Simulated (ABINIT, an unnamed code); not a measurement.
# How the form of the self-energy moves the gap of YOF (P4/nmm), part 2 of 2

Wanted: the gap of YOF (P4/nmm) under several approximations, with cost.

ABINIT 10.8.3; LDA and many-body steps on it, plane waves. Known limits of the many-body steps: not at the basis limit; no spin-orbit coupling; coarse k mesh.

So far. Step 5 (G0W0, von der Linden-Horsch plasmon pole): Against G0W0 in ABINIT (4×4×2 mesh, 121 bands, screening to 141.5 eV, Godby-Needs plasmon pole), the gap moves by +0.019 eV. Step 6 (G0W0, Hybertsen-Louie plasmon pole): Against G0W0 in ABINIT (4×4×2 mesh, 121 bands, screening to 141.5 eV, Godby-Needs plasmon pole), the gap moves by +0.189 eV.

**7. One-shot Hartree-Fock**

This step: one-shot Hartree-Fock on LDA, plane waves, norm-conserving pseudopotentials.

The input, run.abi:

```
acell 3*1.0 Angstrom
rprim 
  3.832268950000 0.000000000000 0.000000000000
  0.000000000000 3.832268950000 0.000000000000
  0.000000000000 0.000000000000 5.446658780000
ntypat 3
znucl 39 8 9
natom 6
typat 1 1 2 2 3 3
xred 
  0.500000000000 0.000000000000 0.711475520000
  0.000000000000 0.500000000000 0.288524480000
  0.000000000000 0.000000000000 0.500000000000
  0.500000000000 0.500000000000 0.500000000000
  0.500000000000 0.500000000000 0.000000000000
  0.000000000000 0.000000000000 0.000000000000
pp_dirpath "pseudos"
pseudos "Y.upf, O.upf, F.upf"
ecut 36
ngkpt 4 4 2
nshiftk 1
shiftk 0 0 0
kptopt 1
chksymbreak 0
istwfk *1
occopt 1
irdwfk 1
optdriver 4
nband 28
gwcalctyp 5
ecutsigx 36
symsigma 1
nkptgw 2
kptgw 
  0.2500000000 0.2500000000 0.5000000000
  0.0000000000 0.0000000000 0.0000000000
bdgw 
  23 26
  23 26
ixc_sigma 40
fftgw 31
indata_prefix "in"
outdata_prefix "out"
tmpdata_prefix "tmp"
```

Started as:

```bash
$ OMP_NUM_THREADS=1 mpirun -n 4 abinit run.abi > log
```

Numbers of over 12 decimals in the logs are rounded to 6 here.

Output:

```text
.Version 10.8.3 of ABINIT. v10.8.2 released Aug 2026.

 Symmetries : space group P4/n m m (#129); Bravais tP (primitive tetrag.)
[... echo of the input left out ...]
== DATASET  1 ==================================================================
-   mpi_nproc: 4, omp_nthreads: 1 (-1 if OMP is not activated)

--- !DatasetInfo
iteration_state: {dtset: 1, }
dimensions: {natom: 6, nkpt: 12, mband: 28, nsppol: 1, nspinor: 1, nspden: 1, mpw: 5612, }
cutoff_energies: {ecut:  36.0, pawecutdg:  -1.0, }
[...]
Band     E0 <VxcDFT>   SigX SigC(E0)      Z dSigC/dE  Sig(E)    E-E0       E
[...]
25   9.904 -10.716  -5.706   0.000   1.000   0.000  -5.706   5.011  14.915
       26  10.613 -13.462  -7.976   0.000   1.000   0.000  -7.976   5.486  16.099

== END DATASET(S) ==============================================================
================================================================================

 -outvars: echo values of variables after computation  --------
           etotal      0.0000000000E+00
            nband          28
             nkpt          12
          spgroup         129
 [... the other variables as echoed above ...]

 Calculation completed.
```

Numbers from this step:

| Property | Result |
| --- | --- |
| quasiparticle gap on the points computed | 15.03 eV |
| starting gap on the mesh | 4.823 eV |
| k of the valence top | 0.25, 0.25, 0.5 |
| k of the conduction bottom | 0, 0, 0 |
| least direct quasiparticle gap on the computed points | 15.23 eV |

Against G0W0 in ABINIT (4×4×2 mesh, 121 bands, screening to 141.5 eV, Godby-Needs plasmon pole), the gap moves by +8.393 eV.

**8. Screening, 4×4×2 mesh, 121 bands, screening to 141.5 eV**

This step: RPA screening on LDA, plane waves, norm-conserving pseudopotentials.

Edit run.abi of step 7 so:

```diff
@@ -27,16 +27,14 @@
 irdwfk 1
-optdriver 4
-nband 28
-gwcalctyp 5
-ecutsigx 36
-symsigma 1
-nkptgw 2
-kptgw 
-  0.2500000000 0.2500000000 0.5000000000
-  0.0000000000 0.0000000000 0.0000000000
-bdgw 
-  23 26
-  23 26
-ixc_sigma 40
-fftgw 31
+optdriver 3
+nband 121
+ecuteps 5.2
+inclvkb 2
+awtr 1
+symchi 1
+gwcalctyp 2
+nfreqre 16
+freqremax 40 eV
+nfreqim 8
+spmeth 1
+nomegasf 120
 indata_prefix "in"
```

Output:

```text
.Version 10.8.3 of ABINIT. v10.8.2 released Aug 2026.

 Symmetries : space group P4/n m m (#129); Bravais tP (primitive tetrag.)
[... echo of the input left out ...]
== DATASET  1 ==================================================================
-   mpi_nproc: 4, omp_nthreads: 1 (-1 if OMP is not activated)

--- !DatasetInfo
iteration_state: {dtset: 1, }
dimensions: {natom: 6, nkpt: 12, mband: 121, nsppol: 1, nspinor: 1, nspden: 1, mpw: 5612, }
cutoff_energies: {ecut:  36.0, pawecutdg:  -1.0, }
electrons: {nelect:   4.80000000E+01, charge:   0.00000000E+00, occopt:   1.00000000E+00, tsmear:   1.00000000E-02, }

 SCREENING: Calculation of the susceptibility and dielectric matrices

 Based on a program developped by R.W. Godby, V. Olevano, G. Onida, and L. Reining.
 Incorporated in ABINIT by V. Olevano, G.-M. Rignanese, and M. Torrent.
.Using double precision arithmetic ; gwpc =  8

[... cell and pseudopotentials left out ...]
--------------------------------------------------------------------------------

 ==== K-mesh for the wavefunctions ====
 Number of points in the irreducible wedge :    12
[... list of points left out ...]
 Together with 16 symmetry operations and time-reversal symmetry
 yields    32 points in the full Brillouin Zone.

 ==== Q-mesh for the screening function ====
 Number of points in the irreducible wedge :    12
[... list of points left out ...]
 Together with 16 symmetry operations and time-reversal symmetry
 yields    32 points in the full Brillouin Zone.

 setmesh: FFT mesh size selected  =    30x   30x   40
          total number of points  =        36000

 vcoul_init : cutoff-mode = AUXILIARY_FUNCTION
 q-points for optical limit:   1
     1)      0.000010    0.000020    0.000030

- screening: taking advantage of time-reversal symmetry
- Maximum band index for partially occupied states nbvw = 24
- Remaining bands to be divided among processors   nbcw = 97
- Number of bands treated by each node ~24

 Number of electrons calculated from density =   48.0000; Expected =   48.0000
 average of density, n =  0.088921
 r_s =    1.3899
 omega_plasma =   28.7645 [eV]

 calculating chi0 at frequencies [eV] :
  1    0.000000E+00    0.000000E+00
  2    2.666667E+00    0.000000E+00
  3    5.333333E+00    0.000000E+00
[...]
23    0.000000E+00    7.325818E+01
 24    0.000000E+00    1.031483E+02

--------------------------------------------------------------------------------
  q-point number  1        q = ( 0.000000, 0.000000, 0.000000) [r.l.u.]
--------------------------------------------------------------------------------
[... chi0 elements left out ...]
  [... further frequencies ...]

 No. of calculated frequencies >  15, stop printing
 For q-point:  0.000010 0.000020 0.000030
  dielectric constant =   3.2835
  dielectric constant without local fields =   3.6343

  Average fulfillment of the sum rule on Im[epsilon] for q-point    1 :     58.90  [%]
[... wings left out ...]
  q-point number  2        q = ( 0.250000, 0.000000, 0.000000) [r.l.u.]
--------------------------------------------------------------------------------
[... chi0 elements left out ...]
  [... further frequencies ...]

 No. of calculated frequencies >  15, stop printing
  Average fulfillment of the sum rule on Im[epsilon] for q-point    2 :     69.34  [%]

 [... 10 further q-points ...]
```

Numbers from this step:

| Quantity | Value |
| --- | --- |
| ε∞ with local fields, on this mesh, along the program's q direction | 3.284 |
| the same without local fields | 3.634 |
| plasma frequency | 28.76 eV |
| plane waves in the screening matrix | 319 |

**9. G0W0, contour deformation**

This step: G0W0 on LDA, plane waves, norm-conserving pseudopotentials.

Edit run.abi of step 8 so:

```diff
@@ -27,14 +27,16 @@
 irdwfk 1
-optdriver 3
+optdriver 4
 nband 121
+gwcalctyp 2
+ecutsigx 36
+symsigma 1
+nkptgw 2
+kptgw 
+  0.2500000000 0.2500000000 0.5000000000
+  0.0000000000 0.0000000000 0.0000000000
+bdgw 
+  23 26
+  23 26
 ecuteps 5.2
-inclvkb 2
-awtr 1
-symchi 1
-gwcalctyp 2
-nfreqre 16
-freqremax 40 eV
-nfreqim 8
-spmeth 1
-nomegasf 120
+irdscr 1
 indata_prefix "in"
```

Output:

```text
.Version 10.8.3 of ABINIT. v10.8.2 released Aug 2026.

 Symmetries : space group P4/n m m (#129); Bravais tP (primitive tetrag.)
[... echo of the input left out ...]
== DATASET  1 ==================================================================
-   mpi_nproc: 4, omp_nthreads: 1 (-1 if OMP is not activated)

--- !DatasetInfo
iteration_state: {dtset: 1, }
dimensions: {natom: 6, nkpt: 12, mband: 121, nsppol: 1, nspinor: 1, nspden: 1, mpw: 5612, }
cutoff_energies: {ecut:  36.0, pawecutdg:  -1.0, }
[...]
Band     E0 <VxcDFT>   SigX SigC(E0)      Z dSigC/dE  Sig(E)    E-E0       E
[...]
26  10.613 -13.462  -7.976  -3.391   0.828  -0.208 -11.728   1.734  12.347
       26   0.000   0.000   0.000  -0.000   0.000   0.000  -0.000  -0.000  -0.000

== END DATASET(S) ==============================================================
================================================================================

 -outvars: echo values of variables after computation  --------
           etotal      0.0000000000E+00
            nband         121
             nkpt          12
          spgroup         129
 [... the other variables as echoed above ...]

 Calculation completed.
```

This step gave:

| Quantity | Value |
| --- | --- |
| G0W0 gap on the points computed | 6.654 eV |
| starting gap on the mesh | 4.823 eV |
| k of the valence top | 0.25, 0.25, 0.5 |
| k of the conduction bottom | 0, 0, 0 |
| least direct G0W0 gap on the computed points | 6.916 eV |

Against G0W0 in ABINIT (4×4×2 mesh, 121 bands, screening to 141.5 eV, Godby-Needs plasmon pole), the gap moves by +0.014 eV.

**10. The runs together**

```
                                     run   mesh  bands  screening cutoff (eV)  DFT gap (eV)  gap on the mesh (eV)  direct (eV)  ε∞ used
          G0W0, Godby-Needs plasmon pole  4×4×2    121                  141.5         4.823                 6.640        6.910     3.28
G0W0, von der Linden-Horsch plasmon pole  4×4×2    121                  141.5         4.823                 6.659        6.952     3.28
      G0W0, Hybertsen-Louie plasmon pole  4×4×2    121                  141.5         4.823                 6.829        7.102     3.28
                   one-shot Hartree-Fock  4×4×2      -                      -         4.823                15.033       15.230        -
               G0W0, contour deformation  4×4×2    121                  141.5         4.823                 6.654        6.916     3.28
```

**11. Summary of results**

```json
{"G0W0, Godby-Needs plasmon pole": "6.640 eV", "G0W0, von der Linden-Horsch plasmon pole": "6.659 eV", "G0W0, Hybertsen-Louie plasmon pole": "6.829 eV", "one-shot Hartree-Fock": "15.033 eV", "G0W0, contour deformation": "6.654 eV", "known limits": "not at the basis limit; no spin-orbit coupling; coarse k mesh"}
```

**Reading.** G0W0, von der Linden-Horsch plasmon pole: +0.019 eV against G0W0, Godby-Needs plasmon pole. G0W0, Hybertsen-Louie plasmon pole: +0.189 eV against G0W0, Godby-Needs plasmon pole. One-shot Hartree-Fock: +8.393 eV against G0W0, Godby-Needs plasmon pole. G0W0, contour deformation: +0.014 eV against G0W0, Godby-Needs plasmon pole. Bare exchange alone opens the gap to 15.03 eV; against G0W0, correlation takes back 8.39 eV. Bands and cutoff are finite, so the gap is not at the basis limit. The miss can reach some tenths of an eV and take either sign; the mesh is an error of its own. In the G0W0 runs levels were corrected at 2 k points alone, so a gap called «on the mesh» is the least over those, and an edge elsewhere would be missed. The 4×4×2 mesh is coarse for this cell, which bears on the long-range parts of exchange and screening. The many-body steps are scalar-relativistic: spin-orbit coupling is not in them.

[Paths, hosts, dates, memory and timing lines, banners, echoed tables and standing remarks are left out of the program output.]

[Logs are printed without paths, hosts, clocks, repeated set-up lines and the standing remarks that a program may print on its own settings, such as how far it seeks lower states.]

[Runs of the session that timed out or met a known fault of the program may be left out.]

[Hosts, paths, dates, database ids (printed as entryN), source tags and the programs' standing remarks are cut or masked in the printed files.]

[G0W0 gaps are taken among the corrected bands and points alone; a level outside them can change the order at an edge.]

[Where the unnamed code stands beside ABINIT at settings called matched, ABINIT's density can come from a denser mesh and the files from another edition; pairs whose starting gaps differed by over 0.03 eV were left out, so agreement reads better than it is.]
